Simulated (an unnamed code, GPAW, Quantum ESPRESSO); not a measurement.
# Angle-resolved view of monolayer T-VS2, part 3 of 7

Aim: the bands that angle-resolved photoemission would see on monolayer T-VS2, and the vacuum level.

unnamed code, Quantum ESPRESSO 7.5 and GPAW 26.7.0; DFT, PBEsol, plane-wave PAW, default files, scalar-relativistic (the session's first sound run).

So far, work function, upper face (eV): step 3 (relaxing the atoms) 5.49; step 4 (bands by layer) 5.47.

### 5. Quantum ESPRESSO: self-consistent run

This step: DFT, PBEsol, plane waves, ultrasoft GBRV pseudopotentials, scalar-relativistic (Quantum ESPRESSO 7.5).

The main run's cell is run in Quantum ESPRESSO, with other potentials, to see which digits hang on the program.

Input file scf.in:

```
&control
  calculation = 'scf'
  prefix = 'pes'
  outdir = './tmp'
  pseudo_dir = './pp'
  tprnfor = .true.
/
&system
  ibrav = 0
  nat = 3
  ntyp = 2
  ecutwfc = 40.0
  ecutrho = 200.0
  occupations = 'smearing'
  nbnd = 21
  smearing = 'fd'
  degauss = 0.00367
  nspin = 2
  starting_magnetization(2) = 0.154
/
&electrons
  conv_thr = 1.8e-08
  mixing_beta = 0.3
  electron_maxstep = 120
  mixing_mode = 'local-TF'
/
ATOMIC_SPECIES
S 32.0600 s_pbesol_v1.4.uspp.F.UPF
V 50.9415 v_pbesol_v1.4.uspp.F.UPF
CELL_PARAMETERS angstrom
 3.089636977 0.000000000 -0.000000000
 -1.544818489 2.675704111 0.000000000
 -0.000000000 -0.000000000 17.840477926
ATOMIC_POSITIONS crystal
S 0.333333333 0.666666667 0.582808155
V -0.000000000 0.000000000 0.500000000
S 0.666666667 0.333333333 0.417191845
K_POINTS automatic
18 18 1 0 0 0
```

Run with:

```sh
OMP_NUM_THREADS=1 mpirun -n 4 pw.x -nk 4 -in scf.in > scf.out
```

The log of the run:

```text
Program PWSCF v.7.5 starts

     This program is part of the open-source Quantum ESPRESSO suite
     for quantum simulation of materials; please cite
         "P. Giannozzi et al., J. Phys.:Condens. Matter 21 395502 (2009);
         "P. Giannozzi et al., J. Phys.:Condens. Matter 29 465901 (2017);
         "P. Giannozzi et al., J. Chem. Phys. 152 154105 (2020);
          URL
     in publications or presentations arising from this work. More details at

     Parallel version (MPI & OpenMP), running on       4 processor cores
     Number of MPI processes:                 4
     Threads/MPI process:                     1

     MPI processes distributed on     1 nodes
     214562 MiB available memory on the printing compute node when the environment starts

     Current dimensions of program PWSCF are:
     Max number of different atomic species (ntypx) = 10
     Max number of k-points (npk) =  40000
     Max angular momentum in pseudopotentials (lmaxx) =  4
     Message from routine setup:
     using ibrav=0 with symmetry is DISCOURAGED, use correct ibrav instead

     K-points division:     npool     =       4
     Subspace diagonalization in iterative solution of the eigenvalue problem:
     a serial algorithm will be used

     G-vector sticks info
     --------------------
     sticks:   dense  smooth     PW     G-vecs:    dense   smooth      PW
     Sum         475     379    121                47521    34017    5979

     Using Slab Decomposition

     bravais-lattice index     =            0
     lattice parameter (alat)  =       5.8386  a.u.
     unit-cell volume          =     995.2877 (a.u.)^3
     number of atoms/cell      =            3
     number of atomic types    =            2
     number of electrons       =        25.00
     number of Kohn-Sham states=           21
     kinetic-energy cutoff     =      40.0000  Ry
     charge density cutoff     =     200.0000  Ry
     scf convergence threshold =      1.8E-08
     mixing beta               =       0.3000
     number of iterations used =            8  local-TF  mixing
     Exchange-correlation= SLA  PW   PSX  PSC
                           (   1   4  10   8   0   0   0)

     celldm(1)=   5.838568  celldm(2)=   0.000000  celldm(3)=   0.000000
     celldm(4)=   0.000000  celldm(5)=   0.000000  celldm(6)=   0.000000

     crystal axes: (cart. coord. in units of alat)
               a(1) = (   1.000000   0.000000  -0.000000 )
               a(2) = (  -0.500000   0.866025   0.000000 )
               a(3) = (  -0.000000  -0.000000   5.774296 )

     reciprocal axes: (cart. coord. in units 2 pi/alat)
               b(1) = (  1.000000  0.577350  0.000000 )
               b(2) = (  0.000000  1.154701  0.000000 )
               b(3) = (  0.000000  0.000000  0.173181 )

     PseudoPot. # 1 for S  read from file:
     ./pp/s_pbesol_v1.4.uspp.F.UPF
     Pseudo is Ultrasoft + core correction, Zval =  6.0
     Generated by new atomic code, or converted to UPF format
     Using radial grid of  907 points,  6 beta functions with:
                l(1) =   0
                l(2) =   0
                l(3) =   1
                l(4) =   1
                l(5) =   2
                l(6) =   2
     Q(r) pseudized with  8 coefficients,  rinner =    1.300   1.300   1.300
                                                       1.300   1.300

     PseudoPot. # 2 for V  read from file:
     ./pp/v_pbesol_v1.4.uspp.F.UPF
     Pseudo is Ultrasoft + core correction, Zval = 13.0
     Generated by new atomic code, or converted to UPF format
     Using radial grid of  853 points,  6 beta functions with:
                l(1) =   0
                l(2) =   0
                l(3) =   1
                l(4) =   1
                l(5) =   2
                l(6) =   2
     Q(r) pseudized with  8 coefficients,  rinner =    1.100   1.100   1.100
                                                       1.100   1.100

     atomic species   valence    mass     pseudopotential
     S                 6.00    32.06000     S ( 1.00)
     V                13.00    50.94150     V ( 1.00)

     Starting magnetic structure
     atomic species   magnetization
     S               0.000
     V               0.154

     12 Sym. Ops., with inversion, found

   Cartesian axes

     site n.     atom                  positions (alat units)
         1        S      tau(   1) = (  -0.0000000   0.5773503   3.3653067  )
         2        V      tau(   2) = (  -0.0000000   0.0000000   2.8871479  )
         3        S      tau(   3) = (   0.5000000   0.2886751   2.4089891  )

     number of k points=    37  Fermi-Dirac smearing, width (Ry)=  0.0037
                       cart. coord. in units 2pi/alat
        k(    1) = (   0.0000000   0.0000000   0.0000000), wk =   0.0030864
        k(    2) = (   0.0000000   0.0641500   0.0000000), wk =   0.0185185
        k(    3) = (   0.0000000   0.1283001   0.0000000), wk =   0.0185185
        k(    4) = (   0.0000000   0.1924501   0.0000000), wk =   0.0185185
        k(    5) = (   0.0000000   0.2566001   0.0000000), wk =   0.0185185
        k(    6) = (   0.0000000   0.3207501   0.0000000), wk =   0.0185185
        k(    7) = (   0.0000000   0.3849002   0.0000000), wk =   0.0185185
        k(    8) = (   0.0000000   0.4490502   0.0000000), wk =   0.0185185
        k(    9) = (   0.0000000   0.5132002   0.0000000), wk =   0.0185185
        k(   10) = (   0.0000000  -0.5773503   0.0000000), wk =   0.0092593
        k(   11) = (   0.0555556   0.0962250   0.0000000), wk =   0.0185185
        k(   12) = (   0.0555556   0.1603751   0.0000000), wk =   0.0370370
        k(   13) = (   0.0555556   0.2245251   0.0000000), wk =   0.0370370
        k(   14) = (   0.0555556   0.2886751   0.0000000), wk =   0.0370370
        k(   15) = (   0.0555556   0.3528252   0.0000000), wk =   0.0370370
        k(   16) = (   0.0555556   0.4169752   0.0000000), wk =   0.0370370
[...]
k(   30) = (   0.1666667   0.5452753   0.0000000), wk =   0.0370370
        k(   31) = (   0.2222222   0.3849002   0.0000000), wk =   0.0185185
        k(   32) = (   0.2222222   0.4490502   0.0000000), wk =   0.0370370
        k(   33) = (   0.2222222   0.5132002   0.0000000), wk =   0.0370370
        k(   34) = (   0.2222222   0.5773503   0.0000000), wk =   0.0185185
        k(   35) = (   0.2777778   0.4811252   0.0000000), wk =   0.0185185
        k(   36) = (   0.2777778   0.5452753   0.0000000), wk =   0.0370370
        k(   37) = (   0.3333333   0.5773503   0.0000000), wk =   0.0061728

[...]
total energy              =    -193.20777643 Ry
     estimated scf accuracy    <       0.00000016 Ry

     total magnetization       =     0.30 Bohr mag/cell
     absolute magnetization    =     0.36 Bohr mag/cell

     iteration # 20     ecut=    40.00 Ry     beta= 0.30
     Davidson diagonalization with overlap
     ethr =  6.59E-10,  avg # of iterations =  2.3

     negative rho (up, down):  9.797E-04 1.266E-03

     total energy              =    -193.20777658 Ry
     estimated scf accuracy    <       0.00000004 Ry

     total magnetization       =     0.30 Bohr mag/cell
     absolute magnetization    =     0.36 Bohr mag/cell

     iteration # 21     ecut=    40.00 Ry     beta= 0.30
     Davidson diagonalization with overlap
     ethr =  1.78E-10,  avg # of iterations =  2.7

     negative rho (up, down):  9.821E-04 1.270E-03

     Magnetic moment per site  (integrated on atomic sphere of radius R)
     atom   1 (R=0.309)  charge=  3.8602  magn= -0.0067
     atom   2 (R=0.309)  charge= 10.6568  magn=  0.2499
     atom   3 (R=0.309)  charge=  3.8602  magn= -0.0067

     End of self-consistent calculation

 ------ SPIN UP ------------

          k = 0.0000 0.0000 0.0000 (  4189 PWs)   bands (ev):

   -64.8927 -38.8224 -38.8114 -38.8114 -15.1301 -13.8814  -6.1829  -3.1054
    -3.1054  -2.7478  -0.5464  -0.5464  -0.4658   0.4047   0.4047   3.2801
     3.2801   4.5011   4.7968   5.5492   6.6513

          k = 0.0000 0.0642 0.0000 (  4237 PWs)   bands (ev):

   -64.8920 -38.8212 -38.8175 -38.8128 -15.0790 -13.8527  -6.1266  -3.4107
    -3.0888  -2.4919  -0.7928  -0.6980  -0.4924   0.4444   0.5284   3.0799
     3.2342   4.5684   4.8638   5.6180   6.7952

          k = 0.0000 0.1283 0.0000 (  4220 PWs)   bands (ev):

   -64.8900 -38.8353 -38.8178 -38.8169 -14.9280 -13.7683  -5.9610  -3.8572
    -3.0465  -2.2156  -1.4432  -0.9968  -0.5334   0.5250   0.7423   2.6461
     3.1275   4.7633   5.0615   5.8143   7.0855

          k = 0.0000 0.1925 0.0000 (  4210 PWs)   bands (ev):

   -64.8869 -38.8623 -38.8231 -38.8124 -14.6841 -13.6335  -5.6965  -4.3044
    -3.0032  -2.4453  -1.9394  -1.2843  -0.6271   0.6157   0.8924   2.2703
     3.0265   5.0743   5.3804   6.1233   7.4333

          k = 0.0000 0.2566 0.0000 (  4216 PWs)   bands (ev):

   -64.8831 -38.8953 -38.8307 -38.8059 -14.3604 -13.4576  -5.3585  -4.7202
    -3.3798  -2.9966  -1.9921  -1.4829  -0.8049   0.7025   0.9346   2.1745
     2.9799   5.4926   5.8009   6.5376   7.7963

          k = 0.0000 0.3208 0.0000 (  4244 PWs)   bands (ev):

   -64.8791 -38.9302 -38.8388 -38.7989 -13.9786 -13.2538  -5.1995  -4.8845
    -4.3164  -3.0537  -2.2062  -1.5610  -1.0158   0.8111   0.8933   2.3757
     2.9870   5.9850   6.2689   7.0412   7.4169

          k = 0.0000 0.3849 0.0000 (  4258 PWs)   bands (ev):

   -64.8753 -38.9629 -38.8464 -38.7924 -13.5755 -13.0386  -5.6237  -5.0615
    -4.5216  -3.1578  -2.5336  -1.5446  -1.1771   0.8212   0.9549   2.7379
     3.0190   6.2025   6.7707   6.9592   7.4162

          k = 0.0000 0.4491 0.0000 (  4268 PWs)   bands (ev):

   -64.8723 -38.9894 -38.8526 -38.7870 -13.2144 -12.8268  -6.2231  -5.4272
    -4.2362  -3.2652  -2.7940  -1.4907  -1.2875   0.7589   1.1045   3.0514
     3.1200   5.8978   6.4424   7.4022   7.5170

          k = 0.0000 0.5132 0.0000 (  4256 PWs)   bands (ev):

[...]
3.3938   5.6328   6.1318   7.1783   7.9924

          k = 0.0000-0.5774 0.0000 (  4248 PWs)   bands (ev):

[...]
3.4857   5.5481   6.0531   6.9929   8.0726

          k = 0.0556 0.0962 0.0000 (  4213 PWs)   bands (ev):

[...]
3.1200   4.6994   4.9962   5.7502   7.0035

          k = 0.0556 0.1604 0.0000 (  4212 PWs)   bands (ev):

[...]
2.9524   4.9519   5.2551   6.0019   7.3072

          k = 0.0556 0.2245 0.0000 (  4227 PWs)   bands (ev):

[...]
2.8643   5.3173   5.6272   6.3631   7.6704

          k = 0.0556 0.2887 0.0000 (  4236 PWs)   bands (ev):

[...]
2.8869   5.7828   6.0814   6.8272   7.8484

          k = 0.0556 0.3528 0.0000 (  4249 PWs)   bands (ev):

[...]
2.9873   6.2476   6.5472   7.3114   7.5019

          k = 0.0556 0.4170 0.0000 (  4258 PWs)   bands (ev):

[...]
3.1526   6.1921   6.8417   7.1478   7.6344

          k = 0.0556 0.4811 0.0000 (  4260 PWs)   bands (ev):

[...]
------ SPIN DOWN ----------

[...]
k = 0.0000-0.5774 0.0000 (  4248 PWs)   bands (ev):

[...]
k = 0.1667 0.5453 0.0000 (  4261 PWs)   bands (ev):

[...]
3.4473   6.5102   6.7502   8.4793   8.9877

          k = 0.2222 0.3849 0.0000 (  4270 PWs)   bands (ev):

[...]
3.4279   6.9621   7.1579   7.8309   8.2945

          k = 0.2222 0.4491 0.0000 (  4274 PWs)   bands (ev):

[...]
3.4639   6.9121   7.2148   7.9579   8.7242

          k = 0.2222 0.5132 0.0000 (  4262 PWs)   bands (ev):

[...]
3.3543   6.8191   7.0993   8.1025   9.3246

          k = 0.2222 0.5774 0.0000 (  4262 PWs)   bands (ev):

   -64.5786 -38.7185 -38.6450 -38.4581 -12.6111 -12.4723  -6.1810  -5.4954
    -4.3782  -3.8802  -3.4310  -3.0725   0.2715   1.0383   1.2467   2.2796
     3.2600   6.8017   7.0295   8.1796   9.5406

          k = 0.2778 0.4811 0.0000 (  4270 PWs)   bands (ev):

   -64.5791 -38.7095 -38.6496 -38.4589 -12.6151 -12.5746  -5.8108  -5.5398
    -4.5008  -3.9123  -3.4747  -3.0973   0.5921   0.6693   1.3143   2.1232
     3.3148   6.9683   7.2268   7.9644   9.3220

          k = 0.2778 0.5453 0.0000 (  4273 PWs)   bands (ev):

   -64.5782 -38.7044 -38.6642 -38.4573 -12.5207 -12.4711  -5.8318  -5.5017
    -4.8695  -3.9479  -3.3946  -3.2472   0.5900   0.8838   1.1505   2.3579
     3.0679   6.8431   7.4940   7.9128   9.3574

          k = 0.3333 0.5774 0.0000 (  4266 PWs)   bands (ev):

   -64.5778 -38.6862 -38.6862 -38.4567 -12.4580 -12.4580  -5.5026  -5.5026
    -5.3341  -3.9629  -3.3504  -3.3504   0.8497   0.8497   0.9415   2.7008
     2.7008   6.8137   7.8336   7.8336   8.9555

     the Fermi energy is    -0.3825 ev

!    total energy              =    -193.20777675 Ry
     estimated scf accuracy    <       0.00000002 Ry
     smearing contrib. (-TS)   =      -0.00111361 Ry
     internal energy E=F+TS    =    -193.20666314 Ry

     The total energy is F=E-TS. E is the sum of the following terms:
     one-electron contribution =    -970.09589490 Ry
     hartree contribution      =     485.68679218 Ry
     xc contribution           =     -36.22634055 Ry
     ewald contribution        =     327.42878013 Ry

     total magnetization       =     0.30 Bohr mag/cell
     absolute magnetization    =     0.36 Bohr mag/cell

     convergence has been achieved in  21 iterations

     negative rho (up, down):  9.821E-04 1.270E-03

     Forces acting on atoms (cartesian axes, Ry/au):

     atom    1 type  1   force =    -0.00000000    0.00000000    0.00216137
     atom    2 type  2   force =     0.00000000    0.00000000    0.00000000
     atom    3 type  1   force =     0.00000000    0.00000000   -0.00216137

     Total force =     0.003057     Total SCF correction =     0.000338
     SCF correction compared to forces is large: reduce conv_thr to get better values

     XML data file, charge density, pseudopotentials, collected wavefunctions

     Called by init_run:

     Called by electrons:

     Called by c_bands:

     Called by *egterg:

     Called by h_psi:

     General routines

     Parallel routines

=------------------------------------------------------------------------------=
   JOB DONE.
=------------------------------------------------------------------------------=
```

Numbers from this step:

| Item | Value |
| --- | --- |
| free energy | -2628.7257 eV |
| Fermi energy | -0.3825 eV |
| absolute magnetization | 0.36 μB |
| magnetization | 0.3 μB |
| site moments | -0.0067, 0.2499, -0.0067 μB |

The cell carries a net spin moment of 0.30 μB and an absolute one of 0.36 μB.

### 6. Quantum ESPRESSO: planar potential

pp.x writes the bare plus Hartree potential and average.x takes its planar mean, whose flat part in the vacuum is the vacuum level.

Input file pp.in:

```
&inputpp
  prefix = 'pes'
  outdir = './tmp'
  filplot = 'v.dat'
  plot_num = 11
/
```

Input file average.in:

```
1
v.dat
1.0
400
3
3.779
```

Run with:

```sh
OMP_NUM_THREADS=1 pp.x -in pp.in > pp.out
OMP_NUM_THREADS=1 average.x < average.in > average.out
```

The log of the run:

```text
[banner, memory and clock lines left out]
Program POST-PROC v.7.5 starts

          URL

     ./tmp/pes.save/

     IMPORTANT: XC functional enforced from input :
     Exchange-correlation= PBESOL
                           (   1   4  10   8   0   0   0)
     Any further DFT definition will be discarded
     Please, verify this is what you really want

     G-vector sticks info

     negative rho (up, down):  9.821E-04 1.270E-03

     Calling punch_plot, plot_num =  11
     Writing data to file  v.dat
     Message from routine chdens:
     namelist plot not found or invalid, exiting

Note: The following floating-point exceptions are signalling: IEEE_DENORMAL
```

Numbers from this step:

```
work function, upper face : 5.467 eV
work function, lower face : 5.467 eV
```

From the Fermi level. The planar mean, electrostatic potential by z:

```tsv
z (Å)	planar mean, electrostatic potential (eV)
0	5.47
1	5.47
2	5.47
3	5.47
4	5.47
5	5.44
6	4.92
7	-6.68
8	-7.10
9	-16.3
10	-9.99
11	-2.41
12	5.14
13	5.45
14	5.47
15	5.47
16	5.47
17	5.47
```

(Continued in part 4 of 7.)

[Logs are printed without paths, hosts, clocks, repeated set-up lines and the standing remarks that a program may print on its own settings, such as how far it seeks lower states.]

[Hosts, paths, dates, database ids (printed as entryN), source tags and the programs' standing remarks are cut or masked in the printed files.]

[Maps of the electrostatic potential energy from the unnamed code leave out the sawtooth potential of an applied field or a dipole correction, so their vacuum need not be flat; work functions include it.]
